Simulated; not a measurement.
## ZnS: second-harmonic generation and kin

Aim: the second-order susceptibility of ZnS, which has no centre of inversion. The cell comes from an older database entry, whose edges can differ from later determinations, mostly by under a per cent.

Program: an electronic-structure code. Level of theory: DFT, PBE, plane-wave PAW, default files, scalar-relativistic, independent-particle optical response without local fields. Results are calculated unless marked as measured.

The database entry behind the starting cell differs from later determinations by our own check (about 0.1 % short), so it need not match the best structure at ambient conditions.

## 1. Starting point

The structure is cubic, space group F-43m (No. 216). The conventional cell has a = 5.404 Å, b = 5.404 Å, c = 5.404 Å, α = 90.00°, β = 90.00°, γ = 90.00°. Nearest to Zn lie 4 S at 2.34 Å. S has 4 Zn at 2.34 Å nearest. Farther neighbours and most contacts between anions are not listed.

## 2. Ground state and bands

First the ground state: is it a metal or has it a gap?

This step: DFT, PBE, plane-wave PAW, default files, scalar-relativistic, ground state.

Contents of input.yaml:

```yaml
crystal:
  lattice:
    - [0.0, 2.702, 2.702]
    - [2.702, 0.0, 2.702]
    - [2.702, 2.702, 0.0]
  atoms:
    - { symbol: Zn, position: [0.75, 0.75, 0.75] }
    - { symbol: S, position: [0.0, 0.0, 0.0] }
kpoints:
  mp_grid: { grid: [7, 7, 7] }
  band_path:
    path:
      - [[0.0, 0.0, 0.0], [0.5, 0.0, 0.5], [0.5, 0.25, 0.75], [0.375, 0.375, 0.75], [0.0, 0.0, 0.0], [0.5, 0.5, 0.5], [0.625, 0.25, 0.625], [0.5, 0.25, 0.75], [0.5, 0.5, 0.5], [0.375, 0.375, 0.75]]
      - [[0.625, 0.25, 0.625], [0.5, 0.0, 0.5]]
    npoints: 6
scf:
  occupations: { method: fermi_dirac, width: 0.05 }
  n_extra_bands: 6
hamiltonian:
  xc: pbe
  pseudopotentials: { kind: paw }
output:
  forces: true
  stress: true
  populations: true
  write_bands: true
  write_density: true
  write_potential: true
  elf: true
  volumetric_format: npy
```

Command:

```bash
$ dft run input.yaml --threads 4 --pin off --max-ram 8192MiB --backend cpu --events-out ev --progress --plain --runs-dir out
```

Numbers of over 12 decimals in the logs are rounded to 6 here.

Log:

```text
[...]
Crystal: 2 atoms, lattice volume = 39.454 Å³
Basis set: ecut = 420 eV, 749 PW (Γ), exchange–correlation on 54×54×54 points (8 copies of the dense FFT grid, shifted against one another)
Bands: 15, of which v1, the nominal top of the filled ones, is band 9 counted from 1 (8 counted from 0)
[...]
Space group: F-43m (ITA 216), of the structure as read, at distance tolerance 3.4e-5 Å
k-points: 20 of 343 (time reversal used)
[...]
preconditioner: auto → none  [insulator: Δε(μ)=2.102 eV  Ē_g=13.920 eV  σ=0.050 eV  W_gap=1.00  n_scr=14 (ndim 8)  ℏωp=25.1 eV  f_vac=0.026  D(μ)=0.00/eV (n_scr^D=0)  ε∞_Penn≈4.2]
[...]
SCF 1 converged in 6 iterations: F = -4222.729281 eV  dr2 = 1.96e-9
[...]
SCF converged after 6 iterations
Free energy (F): -4222.729281 eV
[...]
Fermi energy:    6.872825 eV
[...]
```

Elapsed: 0.83 s, on 4 threads of Arm Neoverse V2, shared host; peak memory 0.31 GiB; 2.8 s of CPU time.

Read-outs, printed or worked out from the files:

- free energy: -4222.7293 eV
- Fermi energy: 6.873 eV
- gap by band count: 2.109 eV
- electrons: 18
- symmetry operations: 24
- pressure: 1.602 GPa
- gap on the k-mesh: 2.109 eV
- volume: 39.45 Å³
- gap on the path: 2.109 eV
- least direct gap on the path: 2.109 eV

There is a gap, 2.11 eV on the path. The cell is left with a pressure of 1.6 GPa, as it stands unrelaxed at this level.

## 3. Spectrum

With the density converged, the vertical transitions are summed over the zone.

This step: DFT, PBE, plane-wave PAW, default files, scalar-relativistic, independent-particle optical response without local fields.

input.yaml, the sections that differ from step 2:

```yaml
kpoints:
  mp_grid: { grid: [7, 7, 7] }
scf:
  occupations: { method: fixed }
output:
  optics:
    e_range: [0, 20]
    de: 0.05
    sigma: 0.1
    nscf_kmesh: { grid: [8, 8, 8] }
    bands: { spectra_wanted_up_to: 20 }
# crystal, hamiltonian: as in step 2
```

Log:

```text
[...]
Crystal: 2 atoms, lattice volume = 39.454 Å³
Basis set: ecut = 420 eV, 749 PW (Γ)
Bands: 13, of which v1, the nominal top of the filled ones, is band 9 counted from 1 (8 counted from 0)
Symmetry: 24 space group operations
[...]
k-points: 20 of 343 (time reversal used)
[...]
SCF iter   1: F=—  HF=-4222.729199 eV  |F-HF|=—  |Δ(HF+E_count)|=         —  Δρ=5.74e-4  dr2=1.66e-4  ethr=1.77e-3  ⟨swp⟩=4.8  Hψ=1387  notcnv=0  defer=36
[...]
SCF iter   8: F=-4222.729307 eV  HF=-4222.729307 eV  |F-HF|=0.00e0  |Δ(HF+E_count)|=  7.28e-12  Δρ=1.07e-7  dr2=3.64e-12  ethr=1.00e-12  ⟨swp⟩=4.5  Hψ=1068  notcnv=0
SCF 1 converged in 8 iterations: F = -4222.729307 eV  dr2 = 3.64e-12
[...]
NSCF: frozen V_eff on 29 k-points
output.optics: what the bands over the 30 summed would add to eps1, eps2 and the energy-loss function is held between a lower and an upper bound (8 Lanczos steps). eps1, eps2 and their loss function (loss_summed_bands) are given on every row as the summed bands alone make them. Along an axis, on a row where the two bounds hold the loss function to about 1 % of the greater of itself and 0.5 % of |1/eps|, its cell (loss_completed) is given, with the completed eps1 and eps2 that it is formed of (a cell that is left empty reads nan in the table and null in the record). The two bounds hold it so along every axis on all 401 rows up to 20.000 eV. [rest of the remark cut]
SCF converged after 8 iterations
Free energy (F): -4222.729307 eV
[...]
Internal energy: -4222.729307 eV  (E = F + TS)
E sigma→0 (E₀):  -4222.729307 eV
Fermi energy:    5.787483 eV
[...]
--- Band table (eV; the first three rows and the last of 20) ---
  k-point 0: bands = [... 5 lower, -0.0477, 5.7875, 5.7875, 5.7875, 7.8965, 12.1565, 12.1565, 12.1565]
  k-point 1: bands = [... 5 lower, -0.0496, 4.4329, 5.5997, 5.5997, 8.8514, 12.0833, 12.4715, 12.4715]
  k-point 2: bands = [... 5 lower, -0.0426, 2.4863, 5.2256, 5.2256, 9.2600, 12.8102, 12.8102, 13.0754]
  k-point 19: bands = [... 5 lower, 0.3156, 1.1926, 2.7459, 3.6312, 10.8807, 11.9858, 13.7353, 14.6872]
```

The job ended after 4.1 s (4 threads; peak memory 0.51 GiB).

Reading the cycles: dr2 is the Hartree energy of the density residual (eV), the measure of convergence; HF is the Harris–Foulkes estimate of the energy, which meets the free energy F at convergence.

Read-outs, printed or worked out from the files:

* electronic dielectric constant ε∞, mean over x, y and z (by symmetry where fewer were run): 6.305
* absorption onset, first axis (α over 10⁴ cm⁻¹, or the direct gap if that lies higher): 2.145 eV
* main peak of Im epsilon, first axis: 5.939 eV
* photocurrent from vertical transitions in a film 500 nm thick on a perfect mirror (two passes), AM1.5G, no front reflection, all carriers collected: 11.35 mA/cm²
* least direct gap on the mesh: 2.109 eV
* bands summed: 30
* spectra valid up to: 31.53 eV
* program's estimate of the k-sum error in Im epsilon: 0.16 %
* electrons in the f-sum: 8.927

The Im ε, any direction has structure finer than the step of the table below, so its rows give means over 0.5 eV, whole bins alone (the curve runs from 0 to 20 eV). Peaks (eV: height): 5.95: 21.8, 7.40: 10.6.

The Im ε, any direction by photon energy; means over each step:

photon energy (eV), Im ε, any direction and a bar:
```
      1.5        0.0 
      2.0        0.1 
      2.5        0.8 #
      3.0        1.2 ##
      3.5        1.7 ###
      4.0        3.8 #######
      4.5        6.2 ###########
      5.0        5.4 ##########
      5.5        6.9 ############
      6.0       16.7 ##############################
      6.5        9.5 #################
      7.0        6.7 ############
      7.5        9.3 #################
      8.0        7.5 ##############
      8.5        5.1 #########
      9.0        3.8 #######
      9.5        2.8 #####
     10.0        2.5 ####
     10.5        2.8 #####
     11.0        2.0 ####
     11.5        1.6 ###
     12.0        1.6 ###
     12.5        1.4 ##
     13.0        1.1 ##
     13.5        1.1 ##
     14.0        0.9 ##
     14.5        0.6 #
     15.0        0.5 #
     15.5        0.5 #
     16.0        0.4 #
     16.5        0.5 #
     17.0        0.4 #
     17.5        0.4 #
     18.0        0.4 #
     18.5        0.3 #
     19.0        0.5 #
     19.5        0.4 #
```

## 4. Second-order susceptibility

Perturbation theory gives the static χ(2) as a third derivative of the energy, with local fields and without empty bands; it vanishes with a centre of inversion.

This step: DFT, PBE, plane-wave PAW, default files, scalar-relativistic, static second-order response by perturbation theory.

input.yaml, the sections that differ from step 3:

```yaml
dielectric:
  raman: true
# crystal, kpoints, scf, hamiltonian: as in step 3
# output: removed
```

Log:

```text
[...]
Crystal: 2 atoms, lattice volume = 39.454 Å³
Basis set: ecut = 420 eV, 749 PW (Γ), exchange–correlation on 54×54×54 points (8 copies of the dense FFT grid, shifted against one another)
Bands: 13, of which v1, the nominal top of the filled ones, is band 9 counted from 1 (8 counted from 0)
[...]
k-points: 64 of 343 (irreducible under 4 space group operations, time reversal used)
[...]
SCF 1 converged in 7 iterations: F = -4222.729281 eV  dr2 = 7.46e-11
[...]
DFPT response loops at Γ: preconditioner auto → none (the input reference at scf.mixing.eps_inf says where Resta's filter doesn't serve); β = 0.50; Broyden in place of MSR1
[...]
Bands: 10, of which v1, the nominal top of the filled ones, is band 9 counted from 1 (8 counted from 0)
k-points: 60
[...]
SCF 1 converged in 6 iterations: F = -4222.729849 eV  dr2 = 1.87e-11
[...]
SCF converged after 7 iterations
Free energy (F): -4222.729281 eV
[...]
Fermi energy:    5.787483 eV
[...]
ε∞ (high-frequency dielectric tensor):
[...]
solved inside a basis spanned on kpoints, on 8×8×8 k-points transformed towards the longest dipole: ε∞ is read to err by 1.5e-2, Z* by 1.3e-2 e (field_mesh: kpoints solves on kpoints); Z* is corrected for what the basis lacks
[...]
```

Run time: 35 s. Hardware: 4 threads; peak memory 0.67 GiB; 2.3 min of CPU time.

Read-outs, printed or worked out from the files:

| Quantity | Value |
| --- | --- |
| largest chi(2) component at low energy | 28.03 pm/V |

Static second-order susceptibility; symmetry ties some of these components together. Chi2, by row:

```
component  χ(2) (pm/V)  d (pm/V)
      xyz        28.03     14.02
```

## 5. Results

| Property | Result |
| --- | --- |
| gap on the path | 2.11 eV |
| least direct gap on the path | 2.11 eV |
| electronic dielectric constant ε∞, mean over x, y and z (by symmetry where fewer were run) (independent particles) | 6.30 |
| absorption onset, first axis (α over 10⁴ cm⁻¹, or the direct gap if that lies higher) | 2.14 eV |
| main peak of Im epsilon, first axis | 5.94 eV |
| photocurrent from vertical transitions in a film 500 nm thick on a perfect mirror (two passes), AM1.5G, no front reflection, all carriers collected | 11.3 mA/cm² |
| largest chi(2) component at low energy (second-order susceptibility) | 28.0 pm/V |

In words: The largest component at low energy is 28.0 pm/V. In the base spectrum excitons and phonon-assisted transitions are missing, and so are local fields; PBE gaps are as a rule too small, which pulls the onset down and ε∞ up. In the base run ε includes the program's bounded estimate of what the bands above those summed add.

[Logs are printed without paths, hosts, clocks, repeated set-up lines and the standing remarks that a program may print on its own settings, such as how far it seeks lower states.]

[Hosts, paths, dates, database ids (printed as entryN), source tags and the programs' standing remarks are cut or masked in the printed files.]
